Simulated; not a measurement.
# The g tensor of Li2MnBr4, calculated

What g values does Li2MnBr4 have, along which axes, and how far do they hang on the level of theory?

Method: DFT, PBE+U, plane-wave PAW, PAW set soft_2, collinear spin, scalar-relativistic.

## (1) The starting structure

The structure is orthorhombic, space group Cmmm (No. 65). The conventional cell has a = 7.771 Å, b = 11.007 Å, c = 3.864 Å, α = 90.00°, β = 90.00°, γ = 90.00°. Nearest to Br lie 1 Mn at 2.68 Å and 4 Li at 2.74 Å. Nearest to Br lie 2 Mn at 2.69 Å and 2 Li at 2.75 Å. Nearest to Mn lie 6 Br at 2.68 to 2.69 Å. Nearest to Li lie 6 Br at 2.74 to 2.75 Å. Farther neighbours and most contacts between anions are not listed.

Coordinates:

```cif
data_structure
_symmetry_space_group_name_H-M 'Cmmm'
_symmetry_Int_Tables_number 65
_cell_length_a 7.7710
_cell_length_b 11.0070
_cell_length_c 3.8642
_cell_angle_alpha 90.000
_cell_angle_beta 90.000
_cell_angle_gamma 90.000
_cell_volume 330.53
loop_
_atom_site_label
_atom_site_type_symbol
_atom_site_symmetry_multiplicity
_atom_site_Wyckoff_symbol
_atom_site_fract_x
_atom_site_fract_y
_atom_site_fract_z
_atom_site_occupancy
Br1 Br 4 i 0.50000 0.25642 0.00000 1
Br2 Br 4 h 0.24095 0.00000 0.50000 1
Mn1 Mn 2 a 0.00000 0.00000 0.00000 1
Li1 Li 4 f 0.25000 0.25000 0.50000 1
```

The structure is a relaxed one from the Materials Project, so its cell can be off by a few per cent.

The primitive cell that is run holds one Mn ion, whose images are parallel to it.

## (2) Ground state and spin-orbit pass

One collinear run gives the spin density, also at the nuclei; a second pass then couples the two spin channels by spin-orbit coupling for several directions of the moment, which gives orbital moments and direction energies. U = 4 eV on Mn is meant to offset the tendency of semilocal functionals to spread the spin.

input.yaml reads:

```yaml
crystal:
  lattice:
    - [3.8855132976, -5.5035109874, 0.0]
    - [3.8855132976, 5.5035109874, 0.0]
    - [0.0, 0.0, 3.86419556]
  atoms:
    - { symbol: Br, position: [0.24357633, 0.75642367, 0.0] }
    - { symbol: Br, position: [0.75642367, 0.24357633, 0.0] }
    - { symbol: Br, position: [0.24095418, 0.24095418, 0.5] }
    - { symbol: Br, position: [0.75904582, 0.75904582, 0.5] }
    - { symbol: Mn, position: [0.0, 0.0, 0.0], spin: 5.0 }
    - { symbol: Li, position: [0.0, 0.5, 0.5] }
    - { symbol: Li, position: [0.5, 0.0, 0.5] }
magnetization:
  spin_polarized: true
kpoints:
  mp_grid: { grid: [3, 3, 5] }
scf:
  lower_state_search: "off"
  occupations: { method: fermi_dirac, width: 0.01 }
hamiltonian:
  xc: pbe
  hubbard: [{ species: Mn, l: d, u_eff: 4 }]
output:
  efg:
    contact_densities: true
    quadrupole_moments_barn: { Br: 0.2579, Mn: 0.33, Li: -0.0401 }
  forces: true
  eigenstates:
    nscf_kmesh: { grid: [3, 3, 5] }
    top_band: c80
    magnetocrystalline_anisotropy:
      directions:
# [... lines on directions and stored grids left out ...]
```

Run with:

```console
dft run input.yaml --threads 2 --pin off --max-ram 5120MiB --backend cpu --events-out ev --progress --plain --runs-dir out
```

Numbers of over 12 decimals in the logs are rounded to 6 here.

What it wrote:

```text
[...]
Engine: dft, aarch64-unknown-linux-gnu
Pseudopotentials: kind: paw
Pseudopotential: Br, paw, valence charge 7, recommended cutoff 420 eV (normal), Br.paw
Pseudopotential: Mn, paw, valence charge 15, recommended cutoff 420 eV (normal), Mn.paw
Pseudopotential: Li, paw, valence charge 3, recommended cutoff 420 eV (normal), Li.paw
Functional definition: PBE
  parameter kappa = 0.804
  parameter beta = 0.066725
  exchange = pbe_x(kappa = kappa, mu = beta*pi^2/3)
  correlation = pbe_c(beta = beta)
Crystal: 7 atoms, lattice volume = 165.264 Å³
Basis set: ecut = 420 eV, 3235 PW (Γ), exchange–correlation on 96×96×54 points (8 copies of the dense FFT grid, shifted against one another)
Bands: 34, of which v1, the nominal top of the filled ones, is band 25 counted from 1 (24 counted from 0)
Symmetry: 8 space group operations
Space group: Cmmm (ITA 65), of the structure as read, at distance tolerance 5.5e-5 Å
Magnetic group: BNS 65.481 (UNI 579), of the structure as read, at distance tolerance 5.5e-5 Å
k-points: 12 of 45
Non-local potential: Br, projectors of the file, l = 0: 2, l = 1: 2, l = 2: 2
Non-local potential: Mn, projectors of the file, l = 0: 3, l = 1: 2, l = 2: 3, l = 3: 1
Non-local potential: Li, projectors of the file, l = 0: 3, l = 1: 2, l = 2: 1
PAW form: soft (Blöchl's): semilocal exchange-correlation on the pseudo side does not see the compensation charge
PAW one-centre angular grid: Br, 110 points (default); XC on 64 Gauss nodes
PAW one-centre angular grid: Mn, 590 points (default); XC on 64 Gauss nodes
PAW one-centre angular grid: Li, 110 points (default); XC on 64 Gauss nodes
Initial density: superposition of atomic densities (chi_scale 0.1, normalization cell, long waves kept (reshape's long-wave potential 0.17 eV rms))
Starting moments: Σ|m| = 5 μB on 1 of 7 sites
Initial wavefunctions: pseudopotential atomic-orbital guess
Functional: x = pbe(κ = 0.804, μ = 0.219515), c = pbe(β = 0.066725)
SCF iter   1: F=—  HF=-15462.714522 eV  |F-HF|=—  |Δ(HF+E_count)|=         —  Δρ=2.80e-1 (↑5.84e-2 ↓2.80e-1)  dr2=2.52e2  dr2_m=2.01e1  M=0.871 μB ∫|m|=0.885 μB  β_m=0.30  ethr=3.10e-3  ⟨swp⟩=9.3  Hψ=4332  notcnv=0
preconditioner: auto → Kerker (q_TF=auto, 2.228 Å⁻¹)  [metal: Δε(μ)=0.020 eV  Ē_g=10.618 eV  σ=0.010 eV  W_gap=0.44  n_scr=30 (ndim 8)  ℏωp=17.6 eV  f_vac=0.012  D(μ)=7.37/eV (n_scr^D=64)]
spin=Collinear: Kerker preconditioning applied to the charge; magnetization (m = ρ↑ − ρ↓) channel mixes plain (no charge-response kernel on spin).
SCF iter   2: F=—  HF=-15451.624845 eV  |F-HF|=—  |Δ(HF+E_count)|=    1.11e1  Δρ=5.98e-2 (↑5.98e-2 ↓3.49e-2)  dr2=8.97e0  dr2_m=2.80e-1  M=5.000 μB ∫|m|=5.005 μB  β_m=0.30  ethr=3.10e-3  ⟨swp⟩=6.8  Hψ=3087  notcnv=0  defer=79
preconditioner: auto → Resta (q_TF=auto, 2.228 Å⁻¹)  ε∞=3.4  [insulator: Δε(μ)=2.521 eV  Ē_g=11.225 eV  σ=0.010 eV  W_gap=1.00  n_scr=30 (ndim 8)  ℏωp=17.6 eV  f_vac=0.005  D(μ)=0.00/eV (n_scr^D=0)  ε∞_Penn≈3.4]
spin=Collinear: Resta preconditioning applied to the charge; magnetization (m = ρ↑ − ρ↓) channel mixes plain (no charge-response kernel on spin).
SCF iter   3: F=—  HF=-15449.283371 eV  |F-HF|=—  |Δ(HF+E_count)|=    2.34e0  Δρ=2.41e-2 (↑2.41e-2 ↓2.36e-2)  dr2=2.53e0  dr2_m=1.80e-2  M=5.000 μB ∫|m|=5.008 μB  β_m=0.30  ethr=3.10e-3  ⟨swp⟩=3.2  Hψ=1897  notcnv=0  defer=72
Mixer restart at iter 3: flushing history
spin-set hold released at iteration 3 (the charge has settled, or the pull on large starting moments outlasts its swing): the magnetisation degrees of freedom join the quasi-Newton model from the next iteration; the mixer history was flushed
SCF iter   4: F=—  HF=-15448.732788 eV  |F-HF|=—  |Δ(HF+E_count)|=   5.51e-1  Δρ=1.39e-2 (↑6.28e-3 ↓1.39e-2)  dr2=5.42e-1  dr2_m=4.19e-2  M=5.000 μB ∫|m|=5.008 μB  β_m=0.41  ethr=3.10e-3  ⟨swp⟩=2.9  Hψ=1784  notcnv=0  defer=82
SCF iter   5: F=—  HF=-15448.822953 eV  |F-HF|=—  |Δ(HF+E_count)|=   9.02e-2  Δρ=5.52e-3 (↑4.04e-3 ↓5.52e-3)  dr2=8.06e-2  dr2_m=2.50e-2  M=5.000 μB ∫|m|=5.011 μB  β_m=0.68  ethr=1.11e-3  ⟨swp⟩=2.8  Hψ=1560  notcnv=0  defer=83
SCF iter   6: F=—  HF=-15448.882413 eV  |F-HF|=—  |Δ(HF+E_count)|=   5.95e-2  Δρ=6.26e-4 (↑4.81e-4 ↓6.26e-4)  dr2=3.50e-3  dr2_m=5.95e-5  M=5.000 μB ∫|m|=5.015 μB  β_m=0.77  ethr=1.65e-4  ⟨swp⟩=3.1  Hψ=1696  notcnv=0  defer=83
SCF iter   7: F=—  HF=-15448.883765 eV  |F-HF|=—  |Δ(HF+E_count)|=   1.35e-3  Δρ=2.50e-4 (↑2.50e-4 ↓2.17e-4)  dr2=5.98e-4  dr2_m=1.95e-6  M=5.000 μB ∫|m|=5.015 μB  β_m=0.88  ethr=7.14e-6  ⟨swp⟩=3.2  Hψ=1363  notcnv=0  defer=83
SCF iter   8: F=—  HF=-15448.884315 eV  |F-HF|=—  |Δ(HF+E_count)|=   5.51e-4  Δρ=6.02e-5 (↑6.02e-5 ↓5.75e-5)  dr2=4.64e-5  dr2_m=2.23e-7  M=5.000 μB ∫|m|=5.015 μB  β_m=0.94  ethr=1.22e-6  ⟨swp⟩=2.1  Hψ=1229  notcnv=0  defer=83
SCF iter   9: F=—  HF=-15448.884362 eV  |F-HF|=—  |Δ(HF+E_count)|=   4.68e-5  Δρ=2.32e-5 (↑2.32e-5 ↓1.35e-5)  dr2=1.89e-6  dr2_m=8.66e-8  M=5.000 μB ∫|m|=5.015 μB  β_m=0.97  ethr=9.47e-8  ⟨swp⟩=2.0  Hψ=1326  notcnv=0  defer=83
SCF iter  10: F=—  HF=-15448.884365 eV  |F-HF|=—  |Δ(HF+E_count)|=   3.14e-6  Δρ=5.12e-6 (↑5.12e-6 ↓3.39e-6)  dr2=1.72e-7  dr2_m=4.50e-9  M=5.000 μB ∫|m|=5.015 μB  β_m=0.99  ethr=3.86e-9  ⟨swp⟩=2.0  Hψ=1081  notcnv=0  defer=83
SCF iter  11: F=-15448.884366 eV  HF=-15448.884366 eV  |F-HF|=2.79e-9  |Δ(HF+E_count)|=   3.43e-7  Δρ=1.88e-6 (↑1.88e-6 ↓1.45e-6)  dr2=1.64e-8  dr2_m=2.62e-10  M=5.000 μB ∫|m|=5.015 μB  ethr=2.04e-10  ⟨swp⟩=18.6  Hψ=6971  notcnv=0
SCF 1 converged in 11 iterations: F = -15448.884366 eV  dr2 = 1.64e-8
  greatest PAW one-centre occupation: 1.003 electrons in one spin orbital (limit 2), on the Mn atom at site 4 (counted from 0), in its partial waves of l = 1
NSCF: frozen V_eff on 12 k-points
Magnetocrystalline anisotropy: 0 of 12 k-points coupled
Magnetocrystalline anisotropy: 12 of 12 k-points coupled
SCF converged after 11 iterations
Magnetization: 5.0000 μB (27.0000 up, 22.0000 down)
Absolute magnetization: 5.0151 μB (∫|ρ↑−ρ↓|, with the PAW one-centre terms)
Spin contamination: 0.0093 ħ² per cell (⟨S²⟩ above its minimum at these occupations)
Per-site moments (μB) at R_I (Å): [(0.020028, 1.105933), (0.020028, 1.105933), (0.038385, 1.109856), (0.038385, 1.109856), (4.542850, 1.105933), (0.0016479, 1.130604), (0.0016479, 1.130604)]
Free energy (F): -15448.884366 eV
Harris-Foulkes:  -15448.884366 eV  (|F-HF|=2.79e-9)
Internal energy: -15448.884366 eV  (E = F + TS)
E sigma→0 (E₀):  -15448.884366 eV
Fermi energy:    5.198008 eV
[...]
--- Forces (eV/Å), atoms counted from 1 ---
  atom   1  Br     0.00000000    -0.14896092     0.00000000
  atom   2  Br     0.00000000     0.14896092     0.00000000
  atom   3  Br     0.18436649     0.00000000     0.00000000
  atom   4  Br    -0.18436649     0.00000000     0.00000000
  atom   5  Mn     0.00000000     0.00000000     0.00000000
  atom   6  Li     0.00000000     0.00000000     0.00000000
  atom   7  Li     0.00000000    -0.00000000     0.00000000
  max |Σ_I F_I| component: 2.78e-17 eV/Å
--- PAW observables at the nuclei: V_zz in 10²¹ V/m², potentials from the cell's mean, atoms counted from 1 ---
  atom   1  Br V_zz =    +2.964785   η = 0.2239   by run symmetry: allowed   C_q = +18.4884 MHz
            electrostatic potential = -4906.055527 V   contact ρ = 293238.151587 e/Å³   contact ρ_s (e/Å³): all electrons +0.675724, valence +0.645674
  atom   2  Br V_zz =    +2.964785   η = 0.2239   by run symmetry: allowed   C_q = +18.4884 MHz
            electrostatic potential = -4906.055527 V   contact ρ = 293238.151587 e/Å³   contact ρ_s (e/Å³): all electrons +0.675724, valence +0.645674
  atom   3  Br V_zz =    +3.460354   η = 0.7153   by run symmetry: allowed   C_q = +21.5788 MHz
            electrostatic potential = -4906.044133 V   contact ρ = 293240.169478 e/Å³   contact ρ_s (e/Å³): all electrons +1.303900, valence +1.246176
  atom   4  Br V_zz =    +3.460354   η = 0.7153   by run symmetry: allowed   C_q = +21.5788 MHz
            electrostatic potential = -4906.044133 V   contact ρ = 293240.169478 e/Å³   contact ρ_s (e/Å³): all electrons +1.303900, valence +1.246176
  atom   5  Mn V_zz =    +0.343173   η = 0.1329   by run symmetry: allowed   C_q = +2.7383 MHz
            electrostatic potential = -3023.985738 V   contact ρ = 87781.263482 e/Å³   contact ρ_s (e/Å³): all electrons -3.224340, valence +6.360335
[...]
atom   7  Li V_zz =    -0.003439   η = 0.4952   by run symmetry: allowed   C_q = +0.0033 MHz
            electrostatic potential = -166.519165 V   contact ρ = 94.271888 e/Å³   contact ρ_s (e/Å³): all electrons +0.007507, valence +0.007149
--- Band table (eV; the first three rows and the last of 24) ---
[...]
Occupation matrices written to <dir>
```

It took 1.9 min on 2 threads of Arm Neoverse N1, shared host; peak memory 0.65 GiB; 3.8 min of CPU time.

The cell carries 5.00 μB, S = 5/2 on each ion. Mn (atom 5) has 6 Br at 2.68 to 2.69 Å round it and 4.54 μB in its sphere.

The spin-orbit pass, by direction of the magnetisation (its table summed over the atoms):

```csv
direction,energy (meV),orbital moment (μB),on atom 5 (μB)
[1 0 0],0.0000,0.0053,0.0056
[0 1 0],0.0344,0.0044,0.0051
[0 0 1],0.0284,0.0052,0.0052
[1 1 0],0.0173,0.0049,0.0053
[1 0 1],0.0141,0.0053,0.0054
[0 1 1],0.0315,0.0048,0.0052
[1 1 1],0.0210,0.0050,0.0053
```

With g(n) = 2.0023 + L(n)/S, L and S summed over the cell's ions (S = 5/2), fitted to a symmetric tensor and averaged over the point group, the principal values are:

```csv
g,axis x,axis y,axis z
2.0041,0.00,1.00,0.00
2.0044,0.00,0.00,1.00
2.0044,1.00,0.00,0.00
```

The direction energies per ion, fitted to a tensor and divided by S(S − 1/2), give D = -0.0506 cm⁻¹ (-1.52 GHz), E = -145 MHz.

Isotropic hyperfine couplings from the spin density at the nuclei:

```
atom  nucleus  atoms with this value  A_iso (MHz)
   5     ⁵⁵Mn                      1       -105.5
   3     ⁸¹Br                      2         46.8
   1     ⁸¹Br                      2         24.2
   6      ⁷Li                      2          0.4
```

The ion's own value rests on core polarisation and comes out too small in this program at this level.

## (3) Cost against result

No level is known beforehand to be right for these quantities, so the functional, U and numerical settings are varied. All functionals run on PAW datasets made for PBE.

Times are on 2 threads of Arm Neoverse N1, shared host.

```
                            run   mesh     time  moment (μB)      g₁      g₂      g₃  D (MHz)  A_iso ⁵⁵Mn (MHz)  A_iso ⁸¹Br (MHz)
                  PBE+U Mn 4 eV  3×3×5  1.9 min         5.00  2.0041  2.0044  2.0044    -1518            -105.5              46.8
                            PBE  3×3×5  1.9 min         5.00  2.0082  2.0086  2.0087     3067            -108.7              53.7
                  PBE+U Mn 6 eV  3×3×5  1.9 min         5.00  2.0026  2.0029  2.0029    -1098            -103.5              43.1
PBE+U Mn 4 eV, smearing 0.05 eV  3×3×5  1.9 min         5.00  2.0041  2.0044  2.0044    -1518            -105.5              46.8
               PBEsol+U Mn 4 eV  3×3×5  1.9 min         5.00  2.0041  2.0044  2.0045    -1594            -110.3              45.1
```

## (4) A poor choice and what it does

One setting is now spoilt on purpose, to see whether the program objects and how far the results move.

input.yaml, as its differences from that of step 2:

```diff
@@ -22,3 +22,3 @@
   xc: pbe
-  hubbard: [{ species: Mn, l: d, u_eff: 4 }]
+  hubbard: [{ species: Mn, l: d, u_eff: 12 }]
 output:
```

What it wrote:

```text
[...]
Crystal: 7 atoms, lattice volume = 165.264 Å³
Basis set: ecut = 420 eV, 3235 PW (Γ), exchange–correlation on 96×96×54 points (8 copies of the dense FFT grid, shifted against one another)
Bands: 34, of which v1, the nominal top of the filled ones, is band 25 counted from 1 (24 counted from 0)
[... 1 set-up line as in the run before ...]
[...]
k-points: 12 of 45
[...]
Starting moments: Σ|m| = 5 μB on 1 of 7 sites
[...]
SCF iter   1: F=—  HF=-15452.421713 eV  |F-HF|=—  |Δ(HF+E_count)|=         —  Δρ=5.11e-2 (↑5.11e-2 ↓3.49e-2)  dr2=1.55e1  dr2_m=1.54e-1  M=5.000 μB ∫|m|=5.001 μB  β_m=0.30  ethr=3.10e-3  ⟨swp⟩=9.2  Hψ=4294  notcnv=0
[...]
E sigma→0 (E₀):  -15448.194487 eV
Fermi energy:    4.994427 eV
[...]
--- Forces (eV/Å), atoms counted from 1 ---
  atom   1  Br     0.00000000    -0.38589554     0.00000000
  atom   2  Br     0.00000000     0.38589554     0.00000000
  atom   3  Br     0.49585578     0.00000000     0.00000000
  atom   4  Br    -0.49585578     0.00000000     0.00000000
  atom   5  Mn     0.00000000     0.00000000     0.00000000
  atom   6  Li     0.00000000     0.00000000     0.00000000
  atom   7  Li     0.00000000     0.00000000     0.00000000
  max |Σ_I F_I| component: 5.55e-17 eV/Å
[...]
atom   3  Br V_zz =    +3.052670   η = 0.3377   by run symmetry: allowed   C_q = +19.0364 MHz
[...]
atom   4  Br V_zz =    +3.052670   η = 0.3377   by run symmetry: allowed   C_q = +19.0364 MHz
[...]
atom   5  Mn V_zz =    +0.343359   η = 0.0345   by run symmetry: allowed   C_q = +2.7398 MHz
[...]
--- Band table (eV; the first three rows and the last of 24) ---
[...]
Occupation matrices written to <dir>
[key lines of the parts left out:]
SCF converged after 10 iterations
Magnetization: 5.0000 μB (27.0000 up, 22.0000 down)
Free energy (F): -15448.194487 eV
```

Wall time 1.8 min (2 threads); peak memory 0.61 GiB; 3.6 min of CPU time.

The run ends without an error, and it is unsound (U far beyond the range for this shell): g averages 2.0004 against 2.0043 and A_iso on Mn (atom 5) is -98.6 MHz against -105.5. The fix: keep U in the range that such shells show, a few eV.

## (5) Results

- spin: S = 5/2 on Mn (as for Mn²⁺ high-spin d⁵), 6 Br at 2.68 to 2.69 Å
- g: ⊥ 2.0044, ∥ 2.0041
- D: -0.0506 cm⁻¹ (-1.52 GHz)
- E: -145 MHz
- A_iso on Mn, atom 5: -105.5 MHz (⁵⁵Mn)
- A_iso on Br, atom 3: 46.8 MHz (⁸¹Br)
- A_iso on Br, atom 1: 24.2 MHz (⁸¹Br)
- A_iso on Li, atom 6: 0.4 MHz (⁷Li), unsettled: 0.3 to 0.5 over the runs

**Reading.** As a paramagnet of local spins, Li2MnBr4 has S = 5/2 on each ion and g = ⊥ 2.0044, ∥ 2.0041, with D = -0.0506 cm⁻¹ (-1.52 GHz) (PBE+U Mn 4 eV); the run puts the contact coupling on Mn at -106 MHz. The shift from the free-electron value is small, as for a half-filled shell without orbital momentum. The mean g shift is +0.006 at U = 0 eV, +0.002 at U = 4 eV and +0.000 at U = 6 eV. The run with smearing 0.05 eV moves g by less than 0.0001. Over the levels the principal g values move by up to 0.0058. Over the levels whose D holds up it spans -0.0532 cm⁻¹ (-1.59 GHz) to +0.102 cm⁻¹ (+3.07 GHz); its main axis isn't the same at all levels. Orbital moments are counted in the atomic spheres alone. The contact coupling of a d ion comes from core polarisation, which the runs underestimate, at times by more than half, by the functional and perhaps by the program's treatment of the core; the orbital part of the hyperfine coupling isn't included. The parallel pattern is a device, not a claim about the crystal's order. In it the couplings also hold the fields sent by neighbouring ions, which cancel in part in other patterns, so they aren't those of a dilute ion. In a concentrated magnet the direction energies also hold anisotropic exchange, and the dipolar anisotropy, which can be as large as this, is left out, so the crystal's easy axis can differ.

[Logs are printed without paths, hosts, clocks, repeated set-up lines and the standing remarks that a program may print on its own settings, such as how far it seeks lower states.]

[Hosts, paths, dates, database ids (printed as entryN), source tags and the programs' standing remarks are cut or masked in the printed files.]

[A later check with an all-electron program, on Mn²⁺ in one crystal, gave about the same coupling, so for Mn the shortfall against experiment is probably not the program's treatment of the core; other ions were not checked so.]
